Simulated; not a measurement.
An input for the program (SrZrO3 (P4mm)):

```yaml
crystal:
  lattice:
    - [4.176861, 0.0, 0.0]
    - [0.0, 4.176861, 0.0]
    - [0.0, 0.0, 4.274988]
  atoms:
    - { symbol: Sr, position: [0.5, 0.5, 0.558984] }
    - { symbol: Zr, position: [0.0, 0.0, 0.004599] }
    - { symbol: O, position: [0.0, 0.0, 0.479002] }
    - { symbol: O, position: [0.5, 0.0, 0.950708] }
    - { symbol: O, position: [0.0, 0.5, 0.950708] }
kpoints:
  mp_grid: { grid: [6, 6, 6] }
hamiltonian:
  xc: lda
  pseudopotentials: { kind: paw, paw: { folder: soft_1 }, xc_functional: pbe }
scf:
  occupations: { method: fixed }
dielectric: {}
```

```sh
dft run input.yaml --threads 3 --pin off --max-ram 92160MiB --backend cuda --events-out ev --progress --plain --runs-dir out --devices 1 --max-vram 13GiB
```

How long will it take on 1 × NVIDIA H100 80GB HBM3 (shared by 6 runs) with 3 threads of AMD EPYC 7R13 (Zen 3), shared host, and how much memory?

It took 39 s; on shared hardware allow 20 s to 78 s. Peak host memory was 1.5 GiB.

[Paths, hosts, dates, memory and timing lines, banners, echoed tables and standing remarks are left out of the program output.]

[Logs are printed without paths, hosts, clocks, repeated set-up lines and the standing remarks that a program may print on its own settings, such as how far it seeks lower states.]

[Runs of the session that timed out or met a known fault of the program may be left out.]

[Cells called generated may have been cut or substituted from an entry of the Crystallography Open Database or the Materials Project.]

[Hosts, paths, dates, database ids (printed as entryN), source tags and the programs' standing remarks are cut or masked in the printed files.]
